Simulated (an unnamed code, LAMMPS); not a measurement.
## Glassy NaFeSi2O6 (120 atoms) in motion

Aim: follow glassy NaFeSi2O6 (120 atoms) for a short time with forces from DFT, then look at structure and electrons in the last frame.

Method: Kohn-Sham DFT, PBE, PAW (set soft_2), plane waves, in the unnamed code.

Measured values to set the calculation against. Gaussian fit of the first maximum of the total correlation function from room-temperature neutron diffraction (“Nature and distribution of iron sites in a sodium silicate glass   investigated by neutron diffraction and EPSR simulation”, 2008, arxiv:0805.1850): nearest Si–O distance 1.63 Å; number of O about Si 3.9; nearest Fe–O distance 1.89 Å (by neutron diffraction, T(r) peak position); nearest O–O distance 2.66 Å (by neutron diffraction, T(r) peak position); number of O about Fe 4.3 (by neutron diffraction with Fe isotope substitution, Gaussian fit).

### 1. Set-up

The cell holds 120 atoms: 12 Fe, 12 Na, 72 O and 24 Si. Cell: a = 11.856 Å, b = 11.856 Å, c = 11.856 Å, α = 90.0°, β = 90.0°, γ = 90.0°. 120 atoms (12 Fe, 12 Na, 72 O, 24 Si) placed at random at 2.76 g/cm³, melted at 4500 K for 20 ps at fixed volume with the Morse and Coulomb pair potential with partial charges (Pedone, Malavasi, Menziani, Cormack and Segre, J. Phys. Chem. B 110, 11780 (2006)). Quenched from 4500 K to 300 K at 10 K/ps and fixed volume, held 5 ps.

Limits known from the start: The quench rate of 10 K/ps is orders of magnitude faster than experiment, which tends to freeze in extra defects. The starting topology of bonds comes from the classical model, and needn't be the one that DFT or experiment would give. Without a Hubbard term or exact exchange, open shells on Fe are likely too delocalised. The Brillouin zone is sampled at Γ only, in a cell whose shortest periodic width is 12 Å.

### 2. The classical run that made the cell

A classical potential supplies the starting structure, since it reaches far longer times than DFT.

This step: classical MD, Morse and Coulomb pair potential with partial charges (Pedone, Malavasi, Menziani, Cormack and Segre, J. Phys. Chem. B 110, 11780 (2006)) (LAMMPS 22 Jul 2025 - Update 4).

in.lmp

```
# melt-quench of Fe12Na12O72Si24
units metal
atom_style charge
boundary p p p
region box block 0 11.8563 0 11.8563 0 11.8563
create_box 4 box
mass 1 55.8450   # Fe
mass 2 22.9898   # Na
mass 3 15.9990   # O
mass 4 28.0850   # Si
create_atoms 1 random 12 40881 NULL overlap 1.5 maxtry 2000
create_atoms 2 random 12 40888 NULL overlap 1.5 maxtry 2000
create_atoms 3 random 72 40895 NULL overlap 1.5 maxtry 2000
create_atoms 4 random 24 40902 NULL overlap 1.5 maxtry 2000
pair_style hybrid/overlay pedone 5.5 coul/long 8.0
pair_coeff * * coul/long
pair_coeff 1 3 pedone 0.418981 1.620376 2.382183 2   # Fe-O
pair_coeff 2 3 pedone 0.023363 1.763867 3.006315 5   # Na-O
pair_coeff 3 3 pedone 0.042395 1.379316 3.618701 22   # O-O
pair_coeff 3 4 pedone 0.340554 2.006700 2.100000 1   # Si-O
set type 1 charge 1.8
set type 2 charge 0.6
set type 3 charge -1.2
set type 4 charge 2.4
kspace_style pppm 1.0e-4
neigh_modify delay 0 every 1 check yes
thermo_style custom step time temp pe press density
thermo_modify norm yes
timestep 0.002
thermo 100
min_style cg
minimize 1e-4 1e-4 200 2000
reset_timestep 0
velocity all create 4500 40882 mom yes dist gaussian
# [... 11 lines left out ...]
fix md all nvt temp 4500 300 0.2
run 210000 post no
unfix md
thermo 1250
fix md all nvt temp 300 300 0.2
run 2500 post no
unfix md
write_dump all custom glass.dump id type xs ys zs modify sort id
```

Command:

```console
> lmp -in in.lmp -log none -nocite
```

Numbers of over 12 decimals in the logs are rounded to 6 here.

Output:

```text
LAMMPS (22 Jul 2025 - Update 4)
Created orthogonal box = (0 0 0) to (11.8563 11.8563 11.8563)
Created 12 atoms
Created 12 atoms
Created 72 atoms
Created 24 atoms
PPPM initialization ...
  G vector (1/distance) = 0.37456909
  grid = 12 12 12
  estimated relative force accuracy = 8.0154835e-05
   Step          Time           Temp          PotEng         Press         Density
         0   0              0             -1.9310536      476584.07      2.7618017
        89   0.178          0             -14.301036     -23111.399      2.7618017
89 steps with 120 atoms
Minimization stats:
  Stopping criterion = energy tolerance
  Energy initial, next-to-last, final =
     -1.93105363209232  -14.2997318365646  -14.3010361799406
  Force two-norm initial, final = 312.02492 3.00509
  Iterations, force evaluations = 89 115
   Step          Time           Temp          PotEng         Press         Density
[... 7 lines left out ...]
      3332   6.664          4896.486      -13.65761       14489.244      2.7618017
      4998   9.996          4844.7038     -13.773437      63609.471      2.7618017
      6664   13.328         4362.8958     -13.726907      53945.595      2.7618017
      8330   16.66          4574.2602     -13.656813      29486.632      2.7618017
      9996   19.992         4351.1908     -13.647474      17124.54       2.7618017
[... 1 line left out ...]
10000 steps with 120 atoms
   Step          Time           Temp          PotEng         Press         Density
[... 12 lines left out ...]
210000 steps with 120 atoms
   Step          Time           Temp          PotEng         Press         Density
    221000   442            311.28307     -14.473188     -51307.534      2.7618017
    221250   442.5          273.44738     -14.478444     -39658.104      2.7618017
    222500   445            339.67111     -14.474466     -47235.798      2.7618017
    223500   447            304.49319     -14.477166     -43913.651      2.7618017
2500 steps with 120 atoms
```

### 3. Single point at the start

The forces at the start show how far the geometry lies from a minimum of this functional.

input.yaml

```yaml
crystal:
  lattice:
    - [11.8563, 0.0, 0.0]
    - [0.0, 11.8563, 0.0]
    - [0.0, 0.0, 11.8563]
  atoms:
    - { symbol: Fe, position: [0.14913, 0.53871, 0.8977], spin: 5.0 }
    - { symbol: Fe, position: [0.43536, 0.61658, 0.95403], spin: 5.0 }
    - { symbol: Fe, position: [0.82219, 0.42832, 0.42464], spin: -5.0 }
    - { symbol: Fe, position: [0.02793, 0.58675, 0.34511], spin: 5.0 }
    - { symbol: Fe, position: [0.17244, 0.16245, 0.24958], spin: 5.0 }
    - { symbol: Fe, position: [0.60702, 0.85709, 0.37864], spin: -5.0 }
    - { symbol: Fe, position: [0.08959, 0.26808, 0.48592], spin: -5.0 }
    - { symbol: Fe, position: [0.9721, 0.44727, 0.63961], spin: -5.0 }
    - { symbol: Fe, position: [0.159, 0.69574, 0.08159], spin: -5.0 }
    - { symbol: Fe, position: [0.86587, 0.35355, 0.8747], spin: 5.0 }
    - { symbol: Fe, position: [0.49475, 0.17719, 0.7002], spin: 5.0 }
    - { symbol: Fe, position: [0.82793, 0.8709, 0.03806], spin: -5.0 }
    - { symbol: Na, position: [0.40578, 0.34944, 0.14096] }
    - { symbol: Na, position: [0.09062, 0.22643, 0.00371] }
    - { symbol: Na, position: [0.30904, 0.8206, 0.86532] }
    - { symbol: Na, position: [0.70788, 0.00807, 0.74827] }
    - { symbol: Na, position: [0.73581, 0.51268, 0.05985] }
    - { symbol: Na, position: [0.64536, 0.10746, 0.46494] }
    - { symbol: Na, position: [0.74161, 0.00605, 0.24488] }
    - { symbol: Na, position: [0.64799, 0.76124, 0.85909] }
    - { symbol: Na, position: [0.60452, 0.31619, 0.3482] }
    - { symbol: Na, position: [0.43332, 0.15998, 0.9768] }
    - { symbol: Na, position: [0.74051, 0.18203, 0.02259] }
    - { symbol: Na, position: [0.3666, 0.42391, 0.70233] }
    - { symbol: O, position: [0.18034, 0.76925, 0.62606] }
    - { symbol: O, position: [0.22682, 0.94326, 0.49712] }
    - { symbol: O, position: [0.36437, 0.87645, 0.64995] }
    - { symbol: O, position: [0.53871, 0.01525, 0.31972] }
    - { symbol: O, position: [0.38669, 0.63598, 0.38449] }
    - { symbol: O, position: [0.50628, 0.76685, 0.23594] }
    - { symbol: O, position: [0.6504, 0.22087, 0.67889] }
    - { symbol: O, position: [0.97841, 0.39608, 0.4769] }
    - { symbol: O, position: [0.429, 0.15535, 0.16623] }
    - { symbol: O, position: [0.0271, 0.02104, 0.95226] }
    - { symbol: O, position: [0.52319, 0.47451, 0.96146] }
    - { symbol: O, position: [0.49171, 0.28433, 0.84422] }
    - { symbol: O, position: [0.86753, 0.51507, 0.91658] }
    - { symbol: O, position: [0.9306, 0.87944, 0.16405] }
    - { symbol: O, position: [0.30667, 0.67078, 0.17994] }
    - { symbol: O, position: [0.03613, 0.65524, 0.93195] }
    - { symbol: O, position: [0.8505, 0.14742, 0.17053] }
    - { symbol: O, position: [0.37166, 0.08833, 0.77317] }
    - { symbol: O, position: [0.02825, 0.20336, 0.30847] }
    - { symbol: O, position: [0.18758, 0.20018, 0.80601] }
    - { symbol: O, position: [0.93919, 0.04846, 0.74562] }
    - { symbol: O, position: [0.68106, 0.64187, 0.18232] }
    - { symbol: O, position: [0.89806, 0.19162, 0.9019] }
    - { symbol: O, position: [0.57458, 0.88057, 0.72738] }
    - { symbol: O, position: [0.49067, 0.6326, 0.78929] }
    - { symbol: O, position: [0.06476, 0.71211, 0.22329] }
    - { symbol: O, position: [0.87281, 0.66848, 0.75984] }
    - { symbol: O, position: [0.15708, 0.07122, 0.11741] }
    - { symbol: O, position: [0.85356, 0.33963, 0.69939] }
    - { symbol: O, position: [0.92652, 0.82008, 0.36535] }
    - { symbol: O, position: [0.31803, 0.83905, 0.32592] }
    - { symbol: O, position: [0.11174, 0.92065, 0.3071] }
    - { symbol: O, position: [0.36974, 0.41622, 0.44614] }
    - { symbol: O, position: [0.85289, 0.54396, 0.58298] }
    - { symbol: O, position: [0.58357, 0.45513, 0.75267] }
    - { symbol: O, position: [0.30775, 0.04916, 0.31461] }
    - { symbol: O, position: [0.07879, 0.57087, 0.694] }
    - { symbol: O, position: [0.2357, 0.42754, 0.81842] }
    - { symbol: O, position: [0.2818, 0.64428, 0.94749] }
    - { symbol: O, position: [0.11982, 0.34704, 0.64543] }
    - { symbol: O, position: [0.82878, 0.72316, 0.96509] }
    - { symbol: O, position: [0.81032, 0.98216, 0.92538] }
    - { symbol: O, position: [0.23383, 0.00956, 0.92491] }
    - { symbol: O, position: [0.83484, 0.32648, 0.29886] }
    - { symbol: O, position: [0.08002, 0.62937, 0.48373] }
    - { symbol: O, position: [0.09552, 0.471, 0.26607] }
    - { symbol: O, position: [0.48452, 0.5552, 0.57665] }
    - { symbol: O, position: [0.74499, 0.93324, 0.42683] }
    - { symbol: O, position: [0.16065, 0.8511, 0.0491] }
    - { symbol: O, position: [0.68637, 0.85614, 0.12045] }
    - { symbol: O, position: [0.20452, 0.30958, 0.17216] }
    - { symbol: O, position: [0.13149, 0.48925, 0.05367] }
    - { symbol: O, position: [0.67133, 0.50583, 0.36065] }
    - { symbol: O, position: [0.70057, 0.34509, 0.90806] }
    [... 36 atom lines left out ...]
    - { symbol: Si, position: [0.72429, 0.61114, 0.31103] }
    - { symbol: Si, position: [0.14925, 0.63475, 0.60139] }
    - { symbol: Si, position: [0.91854, 0.24599, 0.23299] }
    - { symbol: Si, position: [0.9227, 0.06345, 0.87628] }
    - { symbol: Si, position: [0.36112, 0.2798, 0.46475] }
    - { symbol: Si, position: [0.49471, 0.90501, 0.62667] }
magnetization:
  spin_polarized: true
kpoints:
  mp_grid: { grid: [1, 1, 1] }
hamiltonian:
  xc: pbe
scf:
  occupations: { method: fermi_dirac, width: 0.05 }
  lower_state_search: "off"
output:
  forces: true
```

Command:

```console
> dft run input.yaml --threads 16 --pin off --max-ram 31232MiB --backend cpu --events-out ev --progress --plain --runs-dir out
```

Output:

```text
Engine: dft, aarch64-unknown-linux-gnu
Pseudopotentials: kind: paw
Pseudopotential: Fe, paw, valence charge 16, recommended cutoff 420 eV (normal), Fe.paw
Pseudopotential: Na, paw, valence charge 9, recommended cutoff 420 eV (normal), Na.paw
Pseudopotential: O, paw, valence charge 6, recommended cutoff 420 eV (normal), O.paw
Pseudopotential: Si, paw, valence charge 4, recommended cutoff 420 eV (normal), Si.paw
[... 5 lines on functional and potentials left out ...]
Crystal: 120 atoms, lattice volume = 1666.662 Å³
Basis set: ecut = 420 eV, 32531 PW (Γ), exchange–correlation on 160×160×160 points (8 copies of the dense FFT grid, shifted against one another)
Bands: 564, of which v1, the nominal top of the filled ones, is band 414 counted from 1 (413 counted from 0)
Symmetry: 1 space group operations
Space group: P1 (ITA 1), of the structure as read, at distance tolerance 1.2e-4 Å
Magnetic group: BNS 1.1 (UNI 1), of the structure as read, at distance tolerance 1.2e-4 Å
k-points: 1
[... 9 lines on functional and potentials left out ...]
Initial density: superposition of atomic densities (chi_scale 0.1, normalization cell, long waves 96 % of neutral atoms (reshape's long-wave potential 1.96 eV rms, cloud 2.32 Å wide))
Starting moments: Σ|m| = 60 μB on 12 of 120 sites
Starting magnetic order: compensated ferrimagnet; no operation exchanges its spin sublattices
Initial wavefunctions: pseudopotential atomic-orbital guess
Functional: x = pbe(κ = 0.804, μ = 0.219515), c = pbe(β = 0.066725)
SCF iter   1: F=—  HF=-127883.198651 eV  |F-HF|=—  |Δ(HF+E_count)|=         —  Δρ=1.80e-1 (↑1.77e-1 ↓1.80e-1)  dr2=1.49e3  dr2_m=2.09e2  M=0.123 μB ∫|m|=25.762 μB  β_m=0.30  ethr=3.10e-3  ⟨swp⟩=6.0  Hψ=4705  notcnv=0  defer=34
preconditioner: auto → Kerker (q_TF=auto, 2.428 Å⁻¹)  [metal: Δε(μ)=0.006 eV  Ē_g=14.459 eV  σ=0.050 eV  W_gap=0.03  n_scr=388 (ndim 8)  ℏωp=22.9 eV  f_vac=0.080  D(μ)=110.32/eV (n_scr^D=1188)]
spin=Collinear: Kerker preconditioning applied to the charge; magnetization (m = ρ↑ − ρ↓) channel mixes plain (no charge-response kernel on spin).
SCF iter   2: F=—  HF=-127854.885968 eV  |F-HF|=—  |Δ(HF+E_count)|=    2.83e1  Δρ=7.58e-2 (↑7.53e-2 ↓7.58e-2)  dr2=2.78e2  dr2_m=9.21e0  M=-0.015 μB ∫|m|=58.592 μB  β_m=1.00  ethr=3.10e-3  ⟨swp⟩=6.5  Hψ=3033  notcnv=0  defer=225
preconditioner: auto → Resta (q_TF=auto, 2.428 Å⁻¹)  ε∞=3.4  [insulator: Δε(μ)=0.478 eV  Ē_g=14.784 eV  σ=0.050 eV  W_gap=0.98  n_scr=388 (ndim 8)  ℏωp=22.9 eV  f_vac=0.077  D(μ)=0.42/eV (n_scr^D=0)  ε∞_Penn≈3.4]
spin=Collinear: Resta preconditioning applied to the charge; magnetization (m = ρ↑ − ρ↓) channel mixes plain (no charge-response kernel on spin).
SCF iter   3: F=—  HF=-127801.005615 eV  |F-HF|=—  |Δ(HF+E_count)|=    5.39e1  Δρ=3.87e-2 (↑3.75e-2 ↓3.87e-2)  dr2=8.70e1  dr2_m=2.92e-1  M=0.000 μB ∫|m|=58.481 μB  β_m=0.30  ethr=3.10e-3  ⟨swp⟩=4.0  Hψ=2268  notcnv=0  defer=246
SCF iter   4: F=—  HF=-127793.491066 eV  |F-HF|=—  |Δ(HF+E_count)|=    7.51e0  Δρ=5.29e-2 (↑5.29e-2 ↓4.74e-2)  dr2=1.16e2  dr2_m=1.67e1  M=1.654 μB ∫|m|=50.187 μB  β_m=0.30  ethr=3.10e-3  ⟨swp⟩=4.0  Hψ=2252  notcnv=0  defer=241
SCF iter   5: F=—  HF=-127792.125290 eV  |F-HF|=—  |Δ(HF+E_count)|=    1.37e0  Δρ=2.98e-2 (↑2.98e-2 ↓2.35e-2)  dr2=4.37e1  dr2_m=2.70e0  M=1.565 μB ∫|m|=55.029 μB  β_m=0.30  ethr=3.10e-3  ⟨swp⟩=3.5  Hψ=2182  notcnv=0  defer=238
SCF iter   6: F=—  HF=-127796.514613 eV  |F-HF|=—  |Δ(HF+E_count)|=    4.39e0  Δρ=2.82e-2 (↑2.82e-2 ↓2.47e-2)  dr2=3.82e1  dr2_m=2.24e0  M=-0.002 μB ∫|m|=57.765 μB  β_m=0.30  ethr=3.10e-3  ⟨swp⟩=4.0  Hψ=2473  notcnv=0  defer=240
SCF iter   7: F=—  HF=-127793.222599 eV  |F-HF|=—  |Δ(HF+E_count)|=    3.29e0  Δρ=1.80e-2 (↑1.80e-2 ↓1.61e-2)  dr2=1.65e1  dr2_m=1.15e0  M=0.013 μB ∫|m|=57.960 μB  β_m=1.00  ethr=3.10e-3  ⟨swp⟩=2.0  Hψ=1359  notcnv=0  defer=252
SCF iter   8: F=—  HF=-127791.498164 eV  |F-HF|=—  |Δ(HF+E_count)|=    1.72e0  Δρ=9.58e-3 (↑9.58e-3 ↓8.09e-3)  dr2=6.86e0  dr2_m=1.43e-1  M=0.002 μB ∫|m|=57.727 μB  β_m=0.30  ethr=1.99e-3  ⟨swp⟩=2.5  Hψ=1797  notcnv=0  defer=256
SCF iter   9: F=—  HF=-127791.445346 eV  |F-HF|=—  |Δ(HF+E_count)|=   5.28e-2  Δρ=7.16e-3 (↑7.16e-3 ↓6.12e-3)  dr2=4.23e0  dr2_m=9.27e-2  M=-0.000 μB ∫|m|=57.724 μB  β_m=0.30  ethr=8.29e-4  ⟨swp⟩=4.5  Hψ=1589  notcnv=0  defer=251
Mixer restart at iter 9: flushing history
spin-set hold released at iteration 9 (site moments contracting): the magnetisation degrees of freedom join the quasi-Newton model from the next iteration; the mixer history was flushed
[...]
SCF iter  18: F=—  HF=-127791.197944 eV  |F-HF|=—  |Δ(HF+E_count)|=   7.83e-4  Δρ=2.17e-4 (↑1.52e-4 ↓2.17e-4)  dr2=1.62e-3  dr2_m=2.74e-4  M=-0.027 μB ∫|m|=57.490 μB  β_m=0.42  ethr=1.32e-7  ⟨swp⟩=2.0  Hψ=1642  notcnv=0  defer=246
SCF iter  19: F=—  HF=-127791.198168 eV  |F-HF|=—  |Δ(HF+E_count)|=   2.24e-4  Δρ=1.03e-4 (↑1.03e-4 ↓7.21e-5)  dr2=3.78e-4  dr2_m=6.45e-5  M=-0.031 μB ∫|m|=57.482 μB  β_m=0.51  ethr=1.32e-7  ⟨swp⟩=2.0  Hψ=945  notcnv=0  defer=246
SCF iter  20: F=—  HF=-127791.198372 eV  |F-HF|=—  |Δ(HF+E_count)|=   2.04e-4  Δρ=7.79e-5 (↑6.49e-5 ↓7.79e-5)  dr2=2.84e-4  dr2_m=2.12e-5  M=-0.032 μB ∫|m|=57.476 μB  β_m=0.39  ethr=4.56e-8  ⟨swp⟩=2.0  Hψ=1693  notcnv=0  defer=246
SCF iter  21: F=—  HF=-127791.198356 eV  |F-HF|=—  |Δ(HF+E_count)|=   1.64e-5  Δρ=1.88e-5 (↑1.72e-5 ↓1.88e-5)  dr2=2.31e-5  dr2_m=1.76e-6  M=-0.031 μB ∫|m|=57.479 μB  β_m=0.46  ethr=3.43e-8  ⟨swp⟩=2.0  Hψ=1656  notcnv=0  defer=246
SCF iter  22: F=—  HF=-127791.198592 eV  |F-HF|=—  |Δ(HF+E_count)|=   2.36e-4  Δρ=1.64e-5 (↑1.18e-5 ↓1.64e-5)  dr2=8.54e-6  dr2_m=1.60e-6  M=-0.031 μB ∫|m|=57.477 μB  β_m=0.61  ethr=2.79e-9  ⟨swp⟩=2.5  Hψ=1955  notcnv=0  defer=246
SCF iter  23: F=—  HF=-127791.198599 eV  |F-HF|=—  |Δ(HF+E_count)|=   6.48e-6  Δρ=1.84e-5 (↑1.32e-5 ↓1.84e-5)  dr2=1.37e-5  dr2_m=1.26e-6  M=-0.031 μB ∫|m|=57.477 μB  β_m=0.61  ethr=1.03e-9  ⟨swp⟩=2.0  Hψ=1705  notcnv=0  defer=246
SCF iter  24: F=—  HF=-127791.198599 eV  |F-HF|=—  |Δ(HF+E_count)|=   9.31e-7  Δρ=1.61e-5 (↑7.67e-6 ↓1.61e-5)  dr2=8.22e-6  dr2_m=7.21e-7  M=-0.031 μB ∫|m|=57.477 μB  β_m=0.46  ethr=1.03e-9  ⟨swp⟩=2.5  Hψ=1713  notcnv=0  defer=246
SCF iter  25: F=—  HF=-127791.198599 eV  |F-HF|=—  |Δ(HF+E_count)|=   4.43e-7  Δρ=6.46e-6 (↑4.16e-6 ↓6.46e-6)  dr2=1.68e-6  dr2_m=1.29e-7  M=-0.031 μB ∫|m|=57.477 μB  β_m=0.39  ethr=9.93e-10  ⟨swp⟩=2.0  Hψ=1661  notcnv=0  defer=246
SCF iter  26: F=—  HF=-127791.198599 eV  |F-HF|=—  |Δ(HF+E_count)|=   2.31e-8  Δρ=3.14e-6 (↑3.14e-6 ↓1.94e-6)  dr2=3.22e-7  dr2_m=4.65e-8  M=-0.031 μB ∫|m|=57.477 μB  β_m=0.39  ethr=2.02e-10  ⟨swp⟩=2.0  Hψ=1642  notcnv=0  defer=246
SCF iter  27: F=-127791.198599 eV  HF=-127791.198599 eV  |F-HF|=4.13e-8  |Δ(HF+E_count)|=   6.98e-8  Δρ=1.28e-6 (↑1.08e-6 ↓1.28e-6)  dr2=7.60e-8  dr2_m=8.98e-9  M=-0.031 μB ∫|m|=57.477 μB  ethr=1.21e-11  ⟨swp⟩=2.0  Hψ=3240  notcnv=0
SCF 1 converged in 27 iterations: F = -127791.198599 eV  dr2 = 7.60e-8
  greatest PAW one-centre occupation: 1.003 electrons in one spin orbital (limit 2), on the Fe atom at site 4 (counted from 0), in its partial waves of l = 1
SCF converged after 27 iterations
Magnetization: -0.0310 μB (413.9845 up, 414.0155 down)
Absolute magnetization: 57.4897 μB (∫|ρ↑−ρ↓|, with the PAW one-centre terms)
Spin contamination: 29.3660 ħ² per cell (⟨S²⟩ above its minimum at these occupations)
Per-site moments (μB) at R_I (Å): [(3.671720, 0.790702), (3.512792, 0.763810), (-3.704461, 0.793926), (3.534321, 0.753637), (3.605522, 0.787580), [...]
Free energy (F): -127791.198599 eV
Harris-Foulkes:  -127791.198599 eV  (|F-HF|=4.13e-8)
Internal energy: -127791.169863 eV  (E = F + TS)
E sigma→0 (E₀):  -127791.184231 eV
Entropy (-TS):   -0.028736 eV (-0.239 meV/atom)
Fermi energy:    4.572756 eV
--- Per-component energies (eV) ---
  E_band       = -9869.779294
  E_kinetic    = 19327.507353
  E_local      = -101544.705978  (includes V_loc(G=0)·N_el)
  E_nonlocal   = 8147.639872
  E_hartree    = 40630.590885
  E_xc         = -8514.144011
  E_vxc        = -10314.368674  (∫ρ·V_xc dr)
  E_paw        = -43303.473410  (= ΣΔE_a)
  E_vpaw       = -6747.225242  (= ΣTr[D̂ρ^β])
  E_aug_tail   = 0.192446  (compensation charges beyond the density's cutoff)
  E_ewald      = -42534.777020
  E_smearing   = -0.028736  (= −TS)
  E_closure    = 0.000000  (closes the sum)
  Σ components = -127791.198599   (vs F -127791.198599, Δ=0.00e0)
--- Forces (eV/Å), atoms counted from 1 ---
  atom   1  Fe    -0.34452987    -0.41054452     0.25995909
  atom   2  Fe     1.54726628    -0.85357452    -1.16885573
  atom   3  Fe     0.13401670     0.52556677    -0.57019116
  atom   4  Fe    -0.71446649     0.32954746    -0.32821382
  atom   5  Fe     0.02361024     1.05283255    -0.44228579
  atom   6  Fe    -0.81726367    -0.68315799     1.42748411
  atom   7  Fe    -1.09700595     0.66087870     0.60726517
  atom   8  Fe     0.27598946    -0.07876715    -0.50525928
  atom   9  Fe     1.21488141    -0.24583048     0.66796925
  atom  10  Fe     0.46522160     0.50856039    -1.65148755
  atom  11  Fe    -1.17106643    -0.53343243    -1.07649531
  atom  12  Fe     0.56750489    -1.28651398     0.70717138
  atom  13  Na    -0.62229901     0.11949295     0.03443892
  atom  14  Na    -0.13426813    -0.16743947    -0.63003237
[...]
atom 119  Si    -1.26475571     0.36308310    -0.31992543
  atom 120  Si     0.72371223     1.33954227    -1.40556439
  max |Σ_I F_I| component: 3.31e-4 eV/Å
```

Run time: 35 s. Hardware: 16 threads of Arm Neoverse V2, shared host; peak memory 4.6 GiB.

In the SCF lines HF is the Harris–Foulkes energy and dr2 the Hartree energy of the density residual, in eV; the loop may stop once dr2 is under the threshold and the program's other checks hold. Hψ counts applications of the Hamiltonian.

The run gave:

| Property | Result |
| --- | --- |
| free energy | -127791.1986 eV |
| free energy per atom | -1064.9267 eV/atom |
| SCF cycles | 27 |
| r.m.s. force component | 1.234 eV/Å |
| longest force | 5.957 eV/Å |
| Fermi energy | 4.573 eV |
| total moment | -0.03097 μB |
| absolute moment | 57.49 μB |

The r.m.s. force component of 1.2 eV/Å sets the starting point.

Length of the force by element:

```tsv
element	coordination	atoms	mean length of the force (eV/Å)	spread	least	most
Fe	all	12	1.31	0.490	0.581	2.12
Na	all	12	0.597	0.254	0.221	1.14
O	all	72	1.85	1.22	0.348	5.96
Si	all	24	2.42	1.01	1.17	5.67
```

(Continued in part 2 of 3.)

[Logs are printed without paths, hosts, clocks, repeated set-up lines and the standing remarks that a program may print on its own settings, such as how far it seeks lower states.]

[Hosts, paths, dates, database ids (printed as entryN), source tags and the programs' standing remarks are cut or masked in the printed files.]
